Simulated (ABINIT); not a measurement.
# Excitons of FeAs2 (Lollingite) on ever denser meshes

Aim: the absorption spectrum of FeAs2 (Lollingite) with electron-hole interaction, and what each part of the kernel does.

Main program and level: ABINIT 10.8.3; LDA and many-body steps on it, plane waves.

## 1. Set-up

It takes space group Pnnm (No. 58, orthorhombic). The conventional cell has a = 5.301 Å, b = 5.986 Å, c = 2.882 Å, α = 90.00°, β = 90.00°, γ = 90.00°. Nearest to Fe lie 6 As at 2.36 to 2.39 Å. Nearest to As lie 3 Fe at 2.36 to 2.39 Å and 1 As at 2.49 Å. Farther neighbours are not listed.

The cell and positions come from the Crystallography Open Database and are kept as given unless a step says otherwise.

## 2. Empty states on the mesh, 2×2×4 mesh, 116 bands

This step: ABINIT 10.8.3; DFT, LDA, plane waves, norm-conserving pseudopotentials.

The sums over transitions need many empty states on a uniform mesh; this step solves for them.

run.abi reads:

```
acell 3*1.0 Angstrom
rprim 
  5.301200000000 0.000000000000 0.000000000000
  0.000000000000 5.985800000000 0.000000000000
  0.000000000000 0.000000000000 2.882200000000
ntypat 2
znucl 26 33
natom 6
typat 1 1 2 2 2 2
xred 
  0.000000000000 0.000000000000 -0.000000000000
  0.500000000000 0.500000000000 0.500000000000
  0.176300000000 0.362400000000 -0.000000000000
  0.823700000000 0.637600000000 -0.000000000000
  0.676300000000 0.137600000000 0.500000000000
  0.323700000000 0.862400000000 0.500000000000
pp_dirpath "pseudos"
pseudos "Fe.upf, As.upf"
ecut 65
ngkpt 2 2 4
nshiftk 1
shiftk 0 0 0
kptopt 1
chksymbreak 0
iscf -2
irdden 1
istwfk *1
nband 116
nbdbuf 10
tolwfr 1e-09
nstep 60
prtvol 0
indata_prefix "in"
outdata_prefix "out"
tmpdata_prefix "tmp"
```

Command:

```sh
$ OMP_NUM_THREADS=1 mpirun -n 8 abinit run.abi > log
```

Numbers of over 12 decimals in the logs are rounded to 6 here.

Log:

```text
.Version 10.8.3 of ABINIT. v10.8.2 released Aug 2026.

 Symmetries : space group Pn n m (# 58); Bravais oP (primitive ortho.)
[... echo of the input left out ...]
== DATASET  1 ==================================================================
-   mpi_nproc: 8, omp_nthreads: 1 (-1 if OMP is not activated)
-    --> not optimal distribution: autoparal keyword recommended in input file <--

--- !DatasetInfo
iteration_state: {dtset: 1, }
dimensions: {natom: 6, nkpt: 12, mband: 116, nsppol: 1, nspinor: 1, nspden: 1, mpw: 15496, }
cutoff_energies: {ecut:  65.0, pawecutdg:  -1.0, }
[...]
1.21807    1.22958    1.24060    1.26820    1.27330    1.29012    1.30184    1.30316
   1.30421    1.37021    1.37712    1.37742    1.38164    1.41172    1.42440    1.42794
   1.45763    1.45923    1.46801    1.48028
 prteigrs : prtvol=0 or 1, do not print more k-points.

== END DATASET(S) ==============================================================
================================================================================

 -outvars: echo values of variables after computation  --------
            nband         116
             nkpt          12
          spgroup          58
 [... the other variables as echoed above ...]

 Calculation completed.
```

Wall time 2.3 min (8 MPI ranks of Arm Neoverse V1, shared host); peak memory 1.1 GiB; 18 min of CPU time.

Numbers from this step:

```yaml
gap: 0.2727 eV
k_of_the_valence_top: 0, 0.5, 0.25
k_of_the_conduction_bottom: 0, 0, 0.25
least_direct_gap: 0.5777 eV
k_points_computed: 12
lowest_point_of_the_top_converged_band_above_the_valence_top: 25.31 eV
```

On this mesh the gap is 0.273 eV.

The density comes from a self-consistent run that is not shown.

## 3. Screening, 2×2×4 mesh, 106 bands, screening to 98 eV

The RPA dielectric matrix is built and inverted for each q.

This step: RPA screening on LDA, plane waves, norm-conserving pseudopotentials.

Changes to run.abi since step 2:

```diff
@@ -24,10 +24,11 @@
 chksymbreak 0
-iscf -2
-irdden 1
 istwfk *1
-nband 116
-nbdbuf 10
-tolwfr 1e-09
-nstep 60
-prtvol 0
+occopt 1
+irdwfk 1
+optdriver 3
+nband 106
+ecuteps 3.6
+inclvkb 2
+awtr 1
+symchi 1
 indata_prefix "in"
```

Log:

```text
.Version 10.8.3 of ABINIT. v10.8.2 released Aug 2026.

 Symmetries : space group Pn n m (# 58); Bravais oP (primitive ortho.)
[... echo of the input left out ...]
== DATASET  1 ==================================================================
-   mpi_nproc: 8, omp_nthreads: 1 (-1 if OMP is not activated)

--- !DatasetInfo
iteration_state: {dtset: 1, }
dimensions: {natom: 6, nkpt: 12, mband: 106, nsppol: 1, nspinor: 1, nspden: 1, mpw: 15496, }
cutoff_energies: {ecut:  65.0, pawecutdg:  -1.0, }
[...]
--------------------------------------------------------------------------------
[... chi0 elements left out ...]
 For q-point:  0.000010 0.000020 0.000030
  dielectric constant =  26.9472
  dielectric constant without local fields =  27.8455

  Average fulfillment of the sum rule on Im[epsilon] for q-point    1 :     19.63  [%]
[... wings left out ...]
  q-point number  2        q = ( 0.500000, 0.000000, 0.000000) [r.l.u.]
--------------------------------------------------------------------------------
[... chi0 elements left out ...]
  Average fulfillment of the sum rule on Im[epsilon] for q-point    2 :     23.39  [%]

 [... 10 further q-points ...]
```

Run time: 2.3 min. Hardware: 8 MPI ranks; peak memory 11 GiB.

This step gave:

| Property | Result |
| --- | --- |
| ε∞ with local fields, on this mesh, along the program's q direction | 26.95 |
| the same without local fields | 27.85 |
| plasma frequency | 43.24 eV |
| plane waves in the screening matrix | 201 |

Local fields lower ε∞ by 3 %. On a Γ-centred mesh this coarse the value itself is usually too large, while a short band sum pulls it down.

## 4. Self-energy, 2×2×4 mesh, 106 bands, screening to 98 eV

The self-energy is evaluated for the states that the input lists, and the levels follow from it, in one-shot runs by the linearised quasiparticle equation.

This step: G0W0 on LDA, plane waves, norm-conserving pseudopotentials.

Changes to run.abi since step 3:

```diff
@@ -27,8 +27,21 @@
 irdwfk 1
-optdriver 3
+optdriver 4
 nband 106
+gwcalctyp 0
+ecutsigx 65
+symsigma 1
+nkptgw 4
+kptgw 
+  0.0000000000 0.5000000000 0.2500000000
+  0.0000000000 0.0000000000 0.2500000000
+  0.5000000000 0.5000000000 0.5000000000
+  0.0000000000 0.0000000000 0.0000000000
+bdgw 
+  61 64
+  61 64
+  61 64
+  61 64
 ecuteps 3.6
-inclvkb 2
-awtr 1
-symchi 1
+irdscr 1
+ppmodel 1
 indata_prefix "in"
```

Log:

```text
.Version 10.8.3 of ABINIT. v10.8.2 released Aug 2026.

 Symmetries : space group Pn n m (# 58); Bravais oP (primitive ortho.)
[... echo of the input left out ...]
== DATASET  1 ==================================================================
-   mpi_nproc: 8, omp_nthreads: 1 (-1 if OMP is not activated)

--- !DatasetInfo
iteration_state: {dtset: 1, }
dimensions: {natom: 6, nkpt: 12, mband: 106, nsppol: 1, nspinor: 1, nspden: 1, mpw: 15496, }
cutoff_energies: {ecut:  65.0, pawecutdg:  -1.0, }
[...]
Band     E0 <VxcDFT>   SigX SigC(E0)      Z dSigC/dE  Sig(E)    E-E0       E
[...]
63  11.406 -27.004 -23.531  -1.542   0.724  -0.381 -25.606   1.398  12.804
       64  12.282 -14.595 -10.086  -2.929   0.805  -0.243 -13.324   1.272  13.553

== END DATASET(S) ==============================================================
================================================================================

 -outvars: echo values of variables after computation  --------
           etotal      0.0000000000E+00
            nband         106
             nkpt          12
          spgroup          58
 [... the other variables as echoed above ...]

 Calculation completed.
```

Wall time 24 s (8 MPI ranks); peak memory 7.3 GiB; 3.2 min of CPU time.

Numbers from this step:

```
G0W0 gap on the mesh                         : 0.4290 eV
starting gap on the mesh                     : 0.2727 eV
k of the valence top                         : 0, 0, 0
k of the conduction bottom                   : 0, 0, 0.25
least direct G0W0 gap on the computed points : 0.7220 eV
```

The gap on the mesh goes from 0.27 eV to 0.43 eV, a correction of +0.16 eV.

The gap opens by 0.156 eV; the next steps shift the empty bands rigidly by 0.156 eV.

## 5. Excitons

Optical absorption needs the electron-hole interaction, solved here in a basis of vertical transitions on the mesh.

This step: Bethe-Salpeter equation on LDA with a scissors shift, plane waves, norm-conserving pseudopotentials.

Changes to run.abi since step 4:

```diff
@@ -27,21 +27,17 @@
 irdwfk 1
-optdriver 4
-nband 106
-gwcalctyp 0
-ecutsigx 65
-symsigma 1
-nkptgw 4
-kptgw 
-  0.0000000000 0.5000000000 0.2500000000
-  0.0000000000 0.0000000000 0.2500000000
-  0.5000000000 0.5000000000 0.5000000000
-  0.0000000000 0.0000000000 0.0000000000
-bdgw 
-  61 64
-  61 64
-  61 64
-  61 64
+optdriver 99
+bs_calctype 1
+mbpt_sciss 0.156 eV
+bs_loband 49
+nband 70
+bs_exchange_term 1
+bs_coulomb_term 11
+bs_coupling 0
+bs_algorithm 1
+bs_freq_mesh 0 7 0.05 eV
+zcut 0.15 eV
 ecuteps 3.6
+ecutwfn 32.5
+inclvkb 2
 irdscr 1
-ppmodel 1
 indata_prefix "in"
```

Log:

```text
.Version 10.8.3 of ABINIT. v10.8.2 released Aug 2026.

 Symmetries : space group Pn n m (# 58); Bravais oP (primitive ortho.)
[... echo of the input left out ...]
== DATASET  1 ==================================================================
-   mpi_nproc: 8, omp_nthreads: 1 (-1 if OMP is not activated)

--- !DatasetInfo
iteration_state: {dtset: 1, }
dimensions: {natom: 6, nkpt: 12, mband: 70, nsppol: 1, nspinor: 1, nspden: 1, mpw: 5504, }
cutoff_energies: {ecut:  32.5, pawecutdg:  -1.0, }
electrons: {nelect:   1.24000000E+02, charge:   0.00000000E+00, occopt:   1.00000000E+00, tsmear:   1.00000000E-02, }

 Exciton: Calculation of dielectric properties by solving the Bethe-Salpeter equation
 in frequency domain and reciprocal space on a transitions basis set.
 Based on a program developed by L. Reining, V. Olevano, F. Sottile,
 S. Albrecht, and G. Onida. Incorporated in ABINIT by M. Giantomassi.

.Using double precision arithmetic ; gwpc =  8

[... cell and pseudopotentials left out ...]
--------------------------------------------------------------------------------

 ==== K-mesh for the wavefunctions ====
 Number of points in the irreducible wedge :    12
[... list of points left out ...]
 Together with  8 symmetry operations and time-reversal symmetry
 yields    16 points in the full Brillouin Zone.

 ==== Q-mesh for the screening function ====
 Number of points in the irreducible wedge :    12
[... list of points left out ...]
 Together with  8 symmetry operations and time-reversal symmetry
 yields    16 points in the full Brillouin Zone.

 vcoul_init : cutoff-mode = AUXILIARY_FUNCTION
 q-points for optical limit:   1
     1)      0.000010    0.000020    0.000030
 setmesh: FFT mesh size selected  =    36x   40x   20
          total number of points  =        28800

 ==== Fundamental parameters for the solution of the Bethe-Salpeter equation: ====
 Algorithm: Direct diagonalization.
 Dimension of the v, W matrices,  npweps  = 201
 Cutoff for the wavefunctions,    npwwfn  = 5445
 Number of k-points in the IBZ,   nkibz   = 12
 Highest empty band included,     nband   = 70
 === Spin UP ===
 Number of resonant transitions          1792
 Lowest occupied state                   49
 Highest occupied state                  62
 Lowest unoccupied state                 63
 Highest unoccupied state                70
 Minimum frequency [eV]           Emin    =   0.00
 Maximum frequency [eV]           Emax    =   7.00
 Frequency step [eV]              dE      =   0.05
 Lorentzian broadening [eV]       eta     =   0.15
 RPA L0 with KS energies and KS wavefunctions
 Scissors operator energy [eV] =          0.16
 Local fields effects (v term) included
 Excitonic effects (W term) included
 Full W_GG' included
 W is read from an external SCR file
 Resonant-only calculation (Hermitian case)

 Calculating epsilon_Macro(q-->0,w), along the following directions:
 q = (  1.594385  0.000000  0.000000) [r.l.u.]
 q = (  0.000000  1.800285  0.000000) [r.l.u.]
 q = (  0.000000  0.000000  0.866848) [r.l.u.]
 q = (  1.594385  0.000000  0.000000) [r.l.u.]
 q = (  0.000000  1.800285  0.000000) [r.l.u.]
 q = (  0.000000  0.000000  0.866848) [r.l.u.]
 Number of electrons calculated from density =  123.9219; Expected =  124.0000
 average of density, n =  0.200785
 r_s =    1.0594
 omega_plasma =   43.2236 [eV]

. Writing resonant excitonic Hamiltonian on file out_BSR; file size=   0.02 [Gb].
 Direct diagonalization of the resonant excitonic Hamiltonian, Matrix size= 1792
. Using LAPACK sequential version.
 Excitonic eigenvalues in eV up to n=   32
   0.58552   0.58746   0.61045   0.61270   0.69487   0.70803   0.80393   0.81039
   0.81178   0.81203   0.81868   0.82022   0.82213   0.83999   0.85008   0.85305
   0.85352   0.85923   0.85943   0.85983   0.85998   0.87688   0.88848   0.91217
   0.91246   0.91279   0.91319   0.91591   0.91875   0.91967   0.91986   0.92150

 First excitonic eigenvalue=    0.59 [eV]
 Last  excitonic eigenvalue=   32.53 [eV]

 GW  direct gap       0.73  0.00 [eV]
 EXC direct gap       0.59  0.00 [eV]
 EXC binding energy   0.15  0.00 [eV]

 Excitonic eigenvalues up to the GW energy gap [eV]
  1 (  0.59  0.00)
  2 (  0.59  0.00)
  3 (  0.61  0.00)
  4 (  0.61  0.00)
  5 (  0.69  0.00)
  6 (  0.71  0.00)

 Macroscopic dielectric function:
 omega [eV] <KS_RPA_nlf>  <GW_RPA_nlf>  <BSE>
   0.0000  37.8000   0.0000  34.5577   0.0000  38.1017   0.0000
   0.0500  37.8487   0.3383  34.5901   0.2129  38.1490   0.3247
   0.1000  37.9959   0.6906  34.6882   0.4314  38.2922   0.6616
   0.1500  38.2451   1.0724  34.8539   0.6616  38.5347   1.0246
   0.2000  38.6020   1.5038  35.0905   0.9107  38.8820   1.4308
   0.2500  39.0732   2.0117  35.4032   1.1877  39.3418   1.9032
   0.3000  39.6640   2.6355  35.7985   1.5044  39.9217   2.4747
   0.3500  40.3707   3.4343  36.2844   1.8775  40.6256   3.1945
   0.4000  41.1601   4.4931  36.8699   2.3310  41.4417   4.1364
   0.4500  41.9244   5.9131  37.5627   2.9011  42.3118   5.4038

 Writing KS-RPA macroscopic dielectric function without local fields to file: out_RPA_NLF_MDF
 Writing GW-RPA macroscopic dielectric function without local fields to file: out_GW_NLF_MDF
 Writing EXC Macroscopic dielectric function to file: out_EXC_MDF

== END DATASET(S) ==============================================================
================================================================================

 -outvars: echo values of variables after computation  --------
           etotal      0.0000000000E+00
            nband          70
             nkpt          12
          spgroup          58
 [... the other variables as echoed above ...]

 Calculation completed.
```

The job ended after 98 s (8 MPI ranks; peak memory 2.2 GiB; 13 min of CPU time).

This step gave:

```yaml
direct_gap_of_the_transition_levels: 0.7340 eV
transitions_in_the_window: 1792
first_strong_exciton_over_a_fiftieth_of_the_strongest_listed: 0.6105 eV
lowest_state: 0.5855 eV
binding_of_the_lowest_state_below_the_direct_gap: 0.1485 eV
coulomb_term_of_one_mesh_cell: 0.1337 eV
```

The binding is 1.1 times the screened Coulomb term of one mesh cell (0.13 eV), so it is not shown settled.

The lowest state lies at 0.586 eV, 0.149 eV under the direct gap.

Lines within 3 meV are set at the lowest of them, and the highest group, which the list may cut short, is left out. Exciton lines, with heights relative to the strongest:

```csv
position (eV),lines merged,"oscillator strength, relative"
0.586,2,0.0
0.611,2,100
0.695,1,0.0
0.708,1,0.0
0.804,1,0.0
0.810,3,5.8
0.819,3,20
0.840,1,0.0
```

The ε₂ has structure finer than the step of the table below, so its rows give means over 0.25 eV, whole bins alone (the curve runs from 0 to 6.95 eV). Peaks (eV: height): BSE 0.950: 27.1, 1.300: 28.4, 2.800: 38.3; no electron-hole interaction 1.050: 26.8, 1.400: 27.3, 2.950: 36.1, 3.550: 29.7; Kohn-Sham, no shift 0.900: 26.7, 1.250: 27.2, 2.800: 36.1, 3.400: 29.7.

Mean over the three Cartesian directions of q; broadening 0.15 eV; transition window only. Limits: finite bands, cutoff and mesh; no spin polarisation; d states lean on the start; no spin-orbit coupling; coarse k mesh; exciton not shown settled in the k mesh. The ε₂ by photon energy; means over each step:

```csv
photon energy (eV),BSE,no electron-hole interaction,"Kohn-Sham, no shift"
0.25,2.03,1.24,2.17
0.50,7.41,3.96,7.77
0.75,17.2,11.0,17.9
1.00,24.2,22.7,23.1
1.25,25.7,22.8,24.5
1.50,19.5,22.6,17.4
1.75,22.3,17.5,22.2
2.00,25.7,24.2,24.8
2.25,29.1,26.0,28.2
2.50,30.2,28.6,28.1
2.75,35.6,29.3,33.7
3.00,32.4,34.3,31.3
3.25,26.7,28.6,26.6
3.50,28.6,28.0,28.3
3.75,25.5,26.9,26.3
4.00,24.1,26.7,25.0
4.25,17.2,22.5,18.2
4.50,15.0,16.8,15.9
4.75,14.6,15.7,15.5
5.00,12.9,15.0,13.5
5.25,11.5,12.9,12.3
5.50,9.28,11.8,9.99
5.75,7.75,9.11,8.94
6.00,7.97,9.17,8.93
6.25,5.40,8.00,5.80
6.50,4.08,4.92,4.79
6.75,3.37,4.76,3.86
```

## 6. Triplet (no exchange term)

Changes to run.abi since step 5:

```diff
@@ -30,5 +30,5 @@
 mbpt_sciss 0.156 eV
-bs_loband 49
-nband 70
-bs_exchange_term 1
+bs_loband 51
+nband 68
+bs_exchange_term 0
 bs_coulomb_term 11
@@ -36,3 +36,3 @@
 bs_algorithm 1
-bs_freq_mesh 0 7 0.05 eV
+bs_freq_mesh 0 5 0.05 eV
 zcut 0.15 eV
```

Log:

```text
.Version 10.8.3 of ABINIT. v10.8.2 released Aug 2026.

 Symmetries : space group Pn n m (# 58); Bravais oP (primitive ortho.)
[... echo of the input left out ...]
== DATASET  1 ==================================================================
-   mpi_nproc: 8, omp_nthreads: 1 (-1 if OMP is not activated)

--- !DatasetInfo
iteration_state: {dtset: 1, }
dimensions: {natom: 6, nkpt: 12, mband: 68, nsppol: 1, nspinor: 1, nspden: 1, mpw: 5504, }
cutoff_energies: {ecut:  32.5, pawecutdg:  -1.0, }
electrons: {nelect:   1.24000000E+02, charge:   0.00000000E+00, occopt:   1.00000000E+00, tsmear:   1.00000000E-02, }

 Exciton: Calculation of dielectric properties by solving the Bethe-Salpeter equation
 in frequency domain and reciprocal space on a transitions basis set.
 Based on a program developed by L. Reining, V. Olevano, F. Sottile,
 S. Albrecht, and G. Onida. Incorporated in ABINIT by M. Giantomassi.

.Using double precision arithmetic ; gwpc =  8

[... cell and pseudopotentials left out ...]
--------------------------------------------------------------------------------

 ==== K-mesh for the wavefunctions ====
 Number of points in the irreducible wedge :    12
[... list of points left out ...]
 Together with  8 symmetry operations and time-reversal symmetry
 yields    16 points in the full Brillouin Zone.

 ==== Q-mesh for the screening function ====
 Number of points in the irreducible wedge :    12
[... list of points left out ...]
 Together with  8 symmetry operations and time-reversal symmetry
 yields    16 points in the full Brillouin Zone.

 vcoul_init : cutoff-mode = AUXILIARY_FUNCTION
 q-points for optical limit:   1
     1)      0.000010    0.000020    0.000030
 setmesh: FFT mesh size selected  =    36x   40x   20
[...]
average of density, n =  0.200785
 r_s =    1.0594
 omega_plasma =   43.2236 [eV]

. Writing resonant excitonic Hamiltonian on file out_BSR; file size=   0.01 [Gb].
 Direct diagonalization of the resonant excitonic Hamiltonian, Matrix size= 1152
. Using LAPACK sequential version.
 Excitonic eigenvalues in eV up to n=   32
   0.57533   0.57607   0.60781   0.60879   0.66881   0.69307   0.76659   0.78393
   0.79276   0.79606   0.80626   0.80760   0.81600   0.81622   0.82499   0.83123
   0.83540   0.85191   0.85562   0.85734   0.85801   0.86497   0.86527   0.88765
   0.90860   0.90906   0.90929   0.90964   0.90989   0.91099   0.91334   0.91504

 First excitonic eigenvalue=    0.58 [eV]
 Last  excitonic eigenvalue=    9.05 [eV]

 GW  direct gap       0.73  0.00 [eV]
 EXC direct gap       0.58  0.00 [eV]
 EXC binding energy   0.16  0.00 [eV]

 Excitonic eigenvalues up to the GW energy gap [eV]
  1 (  0.58  0.00)
  2 (  0.58  0.00)
  3 (  0.61  0.00)
  4 (  0.61  0.00)
  5 (  0.67  0.00)
  6 (  0.69  0.00)

 Macroscopic dielectric function:
 omega [eV] <KS_RPA_nlf>  <GW_RPA_nlf>  <BSE>
   0.0000  36.4499   0.0000  33.2471   0.0000  37.3143   0.0000
   0.0500  36.4984   0.3375  33.2795   0.2122  37.3632   0.3363
   0.1000  36.6452   0.6890  33.3772   0.4300  37.5113   0.6855
[...]
0.4000  39.8013   4.4866  35.5516   2.3251  40.7680   4.3067
   0.4500  40.5634   5.9058  36.2423   2.8944  41.6631   5.6330

 Writing KS-RPA macroscopic dielectric function without local fields to file: out_RPA_NLF_MDF
 Writing GW-RPA macroscopic dielectric function without local fields to file: out_GW_NLF_MDF
 Writing EXC Macroscopic dielectric function to file: out_EXC_MDF

== END DATASET(S) ==============================================================
================================================================================

 -outvars: echo values of variables after computation  --------
           etotal      0.0000000000E+00
            nband          68
             nkpt          12
          spgroup          58
 [... the other variables as echoed above ...]

 Calculation completed.
```

Elapsed: 47 s, on 8 MPI ranks; peak memory 2.2 GiB; 6.2 min of CPU time.

The lowest triplet lies at 0.575 eV; without spin-orbit coupling triplets are dark, so no spectrum is read.

(Part 1 of 3 ends here.)

[Paths, hosts, dates, memory and timing lines, banners, echoed tables and standing remarks are left out of the program output.]

[Logs are printed without paths, hosts, clocks, repeated set-up lines and the standing remarks that a program may print on its own settings, such as how far it seeks lower states.]

[Runs of the session that timed out or met a known fault of the program may be left out.]

[Hosts, paths, dates, database ids (printed as entryN), source tags and the programs' standing remarks are cut or masked in the printed files.]

[G0W0 gaps are taken among the corrected bands and points alone; a level outside them can change the order at an edge.]

[Where the unnamed code stands beside ABINIT at settings called matched, ABINIT's density can come from a denser mesh and the files from another edition; pairs whose starting gaps differed by over 0.03 eV were left out, so agreement reads better than it is.]
